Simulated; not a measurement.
# GaSb (F-43m): optical mode 1, singlet against strain, fitted and tested on a withheld row

The database entry behind the starting cell differs from later determinations by our own check (about 0.4 % long), so it need not match the best structure at ambient conditions.

System: GaSb (F-43m), 1 Ga and 1 Sb in the cell. From the study “GaSb (F-43m): modes against biaxial strain in the (001) plane”.

Method: DFT PBEsol, scalar-relativistic, plane waves, PAW; PAW set soft_1. Settings shared by all rows: cutoff 420 eV, 12×12×12 k-mesh, Gaussian occupations. These are harmonic frequencies at zero temperature: anharmonic shifts, linewidths and thermal expansion are left out. Spin-orbit coupling is left out, which can matter for the heavy elements here. The PAW files were made for PBE; the program adapts parts of them to the functional of the run, but their partial waves stay those of PBE, an approximation that was not tested in this session. Only the zone centre was solved, so an instability at another wavevector cannot show here. The k mesh is shifted off Γ, so the gap on the mesh misses a band edge that lies there. The shift also lowers the symmetry that the program can use, which splits degenerate modes slightly; labels are left out.

Optical modes are counted from below at rest and tracked from member to member by their patterns, and modes that stay within 0.3 cm⁻¹ of each other stand once; labels, where given, are those at rest; the edges not held and the atoms are relaxed in each cell; all runs use 12×12×12 k points and Gaussian smearing of 0.015 eV.

The table, with one value held back:

```
strain (%)  optical mode 1, singlet (cm⁻¹)
        -4                          235.32
        -3                               ?
        -2                          227.78
        -1                          224.10
         0                          220.48
         1                          216.94
         2                          213.45
         3                          210.02
         4                          206.62
```

**Question.** What optical mode 1, singlet should the row at strain = -3 % hold? Fit a suitable law to the other rows.

**Law.** A mode that keeps its pattern shifts smoothly with strain, linearly at first; a cubic holds the slope and its change. In symbols, ω = c0 + c1 x + c2 x² + c3 x³, x in %, with optical mode 1, singlet in cm⁻¹.

**Fit.** Least squares on 8 rows gives c0 = 220.49, c1 = -3.5788, c2 = 0.030223 and c3 = -5.2499e-4.

```
strain (%)  computed      fit  computed − fit
        -4    235.32  235.322          -0.002
        -2    227.78  227.773           0.007
        -1    224.10  224.100           0.000
         0    220.48  220.490          -0.010
         1    216.94  216.941          -0.001
         2    213.45  213.449           0.001
         3    210.02  210.011           0.009
         4    206.62  206.625          -0.005
```

At zero strain the mode shifts by -3.58 cm⁻¹, or -1.62 %, for each percent of strain.

**Prediction.** At strain = -3 % the law predicts 231.513 cm⁻¹. The computed value is 231.52 cm⁻¹, within one unit of its last digit of the prediction. The row lies between fitted rows, so this is an interpolation. The miss is of the size of the rounding of the printed values.

Wall times in the study that this comes from, which may hold more runs than are used here (PBEsol, GaSb, 2 atoms, k-mesh 12×12×12, cutoff 420 eV), all on 4 threads of Intel Xeon Platinum 8581C at 2.10GHz (Emerald Rapids), shared host:

| run | runs | wall time |
| --- | --- | --- |
| cell relaxation | 10 | 5.8 to 30 s each |
| DFPT phonons | 9 | 23 to 67 s each |

[Logs are printed without paths, hosts, clocks, repeated set-up lines and the standing remarks that a program may print on its own settings, such as how far it seeks lower states.]

[Hosts, paths, dates, database ids (printed as entryN), source tags and the programs' standing remarks are cut or masked in the printed files.]
